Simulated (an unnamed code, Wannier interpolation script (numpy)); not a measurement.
# Sb: Hall response under strain, part 2 of 2

How sensitive is the Hall response of Sb to the lattice?

unnamed code; PBE, plane waves, spinors with spin–orbit coupling; Wannier interpolation.

So far. Step 5 (SCF on spinors, the unnamed code): The run, held to time reversal, converged; its Fermi energy lies at 9.87 eV on this program's zero. Step 8 (The state with spin–orbit coupling, the unnamed code): The run, held to time reversal, converged; its Fermi energy lies at 9.11 eV on this program's zero.

## Step 9: The Wannier set

Level of this step: PBE plane-wave DFT on spinors with spin-orbit coupling, PAW potentials; Wannier functions (unnamed code).

The Wannier step is made anew for this run.

Trial orbitals: Sb 5s and Sb 5p (8 spinor functions). The windows are counted from the Fermi energy of the run before: outer to 11.4 eV above it, frozen to -1.0 eV.

Input file input.yaml:

```yaml
crystal:
  lattice:
    - [3.04071142, 0.0, 0.0]
    - [0.0, 3.04071142, 0.0]
    - [0.0, 0.0, 3.4128]
  atoms:
    - { symbol: Sb, position: [0.0, 0.0, 0.0] }
kpoints:
  mp_grid: { grid: [7, 7, 6] }
scf:
  occupations: { method: fermi_dirac, width: 0.05 }
  n_extra_bands: 5
  max_iter: 120
hamiltonian:
  xc: pbe
magnetization:
  noncollinear: true
  spin_orbit: true
checkpoint:
  read: ck
output:
  wannier:
    kmesh: [5, 5, 4]
    projections: [{ species: Sb, l: s, shell: 5 }, { species: Sb, l: p, shell: 5 }]
    seedname: w
    disentanglement: { window: [-3.08, 20.53], frozen_window: [-3.08, 8.08] }
```

On the command line:

```bash
dft run input.yaml --threads 2 --pin off --max-ram 5120MiB --backend cpu --events-out ev --progress --plain --runs-dir out
```

Numbers of over 12 decimals in the logs are rounded to 6 here.

Output:

```text
[...]
Crystal: 1 atoms, lattice volume = 31.554 Å³
Basis set: ecut = 420 eV, 635 PW (Γ)
Bands: 20, of which v1, the nominal top of the filled ones, is band 15 counted from 1 (14 counted from 0)
Symmetry: 16 space group operations + 16 with time reversal
[...]
k-points: 40 of 294
Projection manifold: j_resolved (fully-relativistic pseudo-atomic orbitals)
[...]
k-point 0: bands = [... 11 lower, -2.9282, 10.2890, 10.2890, 12.9802, 12.9802, 13.5587, 13.5587, 14.6256, ... 1 higher]
  k-point 1: bands = [... 11 lower, -2.6562, 8.0091, 8.0091, 13.1613, 13.1613, 13.8162, 13.8162, 17.2269, ... 1 higher]
  k-point 2: bands = [... 11 lower, -1.9684, 5.2816, 5.2816, 13.7045, 13.7045, 14.4252, 14.4252, 17.9199, ... 1 higher]
  k-point 39: bands = [... 11 lower, 3.6194, 7.1224, 7.1224, 7.8229, 7.8229, 8.4271, 8.4271, 14.1410, ... 1 higher]
[key lines of the parts left out:]
SCF converged after 3 iterations
Magnetization: |M| = 0.0000 μB,  M = (+0.0000, +0.0000, +0.0000) μB
Free energy (F): -6486.791445 eV
Fermi energy:    9.111281 eV
```

The job ended after 7.2 s (2 threads of Arm Neoverse V2, shared host; peak memory 0.36 GiB).

The run warns that some states missed the solver's threshold; the test on the path below shows whether that reached the model.

The run wrote the overlaps, projections and energies for the next step.

## Step 10: Interpolation on dense meshes

The script again builds its own model from the overlaps and sums it.

Input file berry.in:

```
seed = w
model = projections
fermi_energy = 9.11128
temperature = 300
threads = 2
electrons = 5
meshes = 35 35 28  70 70 56  105 105 84
reduce_mesh = true
outer_window = -3.08 18.21
frozen_window = -3.08 8.20
subspace_iterations = 15
spread_steps = 150
start = atomic
broadening = 0.1
bands_file = bands.tsv
path = 0 0 0  0 0.5 0  0.5 0.5 0  0 0 0  0 0 0.5  0 0.5 0.5
check_window = 0.3
```

On the command line:

```bash
python berry.py berry.in
```

Output:

```text
Wannier interpolation of Berry-phase quantities

 bands 26, functions 8, k-points 100 (5 5 4), neighbours 6
 states in the outer window: 8 to 14; frozen: 2 to 6
 subspace: Omega_I = 11.2460 A^2 after 11 iterations; least singular value of the projections 4.75e-01; spread descent 19 steps; share on the trial orbitals 0.9985
 total spread 16.3757 A^2
   n      centre (A)                     spread (A^2)
   1    0.0000    0.0000    0.0000     1.4505
   2    0.0000    0.0000    0.0000     1.4505
   3    0.0000    0.0000    0.0000     2.2833
   4    0.0000    0.0000    0.0000     2.2833
   5    0.0000    0.0000    0.0000     2.2270
   6    0.0000    0.0000    0.0000     2.2270
[...]
sums are averaged over 32 operations of the point group (16 with time reversal)
 Fermi level of the model for 5 electrons at 300 K: 9.0608 eV (-50 meV from the typed one)

 bands on the path within 0.3 eV of the Fermi level: miss against the run's own, r.m.s. 160.8 meV, largest 295 meV (20 levels)
 model ready after 1 s

 anomalous Hall conductivity at the Fermi level (S/cm)
   mesh            T = 0: yz          zx          xy    |  T: yz          zx          xy       seconds   points summed
   35   35   28          0.0         0.0         0.0  |         0.0         0.0         0.0       1.6     34300
   70   70   56          0.0         0.0         0.0  |         0.0         0.0         0.0       1.3     28800
  105  105   84          0.0         0.0         0.0  |         0.0         0.0         0.0       3.2     72600
 mesh 35 35 28: spin Hall z:xy x:yz y:zx    -216.7    -163.7    -174.6; orbital   -1304.6    -872.9   -1006.4; Nernst   0.000   0.000   0.000
 mesh 70 70 56: spin Hall z:xy x:yz y:zx    -215.5    -164.0    -174.7; orbital   -1306.2    -878.1   -1010.8; Nernst   0.000   0.000   0.000
 mesh 105 105 84: spin Hall z:xy x:yz y:zx    -214.1    -164.1    -174.7; orbital   -1308.1    -879.6   -1014.6; Nernst   0.000   0.000   0.000
 largest part removed by the averaging on the shifted mesh 35 35 28 (noise of model and mesh): ahc 0, shc 1, ohc 8

 at the Fermi level, T = 300 K: states below 4.999, density of states 0.511 /eV a cell
[...]
plasma energies xx yy zz (eV):   10.342   10.342   10.071
[...]
spin Hall conductivity ((hbar/e) S/cm); rows current, columns field
   x         0.0        0.0        0.0
             0.0        0.0     -164.1
             0.0      174.7        0.0
   y         0.0        0.0      164.1
             0.0        0.0        0.0
          -174.7        0.0        0.0
   z         0.0     -214.1        0.0
           214.1        0.0        0.0
             0.0        0.0        0.0
 orbital (atom-centred) Hall conductivity ((hbar/e) S/cm); rows current, columns field
   x         0.0        0.0        0.0
             0.0        0.0     -879.6
             0.0     1014.6        0.0
   y         0.0        0.0      879.6
             0.0        0.0        0.0
         -1014.6        0.0        0.0
   z         0.0    -1308.1        0.0
          1308.1        0.0        0.0
             0.0        0.0        0.0
[...]
done after 7 s
```

Run time: 7.5 s. Hardware: 2 threads; peak memory 0.09 GiB.

The model misses the run's bands near the Fermi energy by more than 50 meV r.m.s. or 400 meV, so its sums are not taken as properties.

Read from the output:

```
least singular value of the projections            : 0.4747
miss along the path near the Fermi energy, r.m.s.  : 0.1608 eV
miss along the path near the Fermi energy, largest : 0.2947 eV
```

## Step 11: Results

```
comparison : none obtained
```

In words: Fewer than two runs gave values that stand (unstrained: the model missed its limits, volume strain -0.060: the model missed its limits and axial strain +0.080: the model missed its limits), so the series gives no comparison.

[Logs and program files are shortened in this print: banners, set-up blocks, solver, clock and traceback lines can be left out without a mark of their own.]

[Logs are printed without paths, hosts, clocks, repeated set-up lines and the standing remarks that a program may print on its own settings, such as how far it seeks lower states.]

[Hosts, paths, dates, database ids (printed as entryN), source tags and the programs' standing remarks are cut or masked in the printed files.]

[Where a cell is said to come from a database of computed structures, the database is the Materials Project.]

[Lattice constants of own cells that a recipe calls measured were typed without a cited source.]
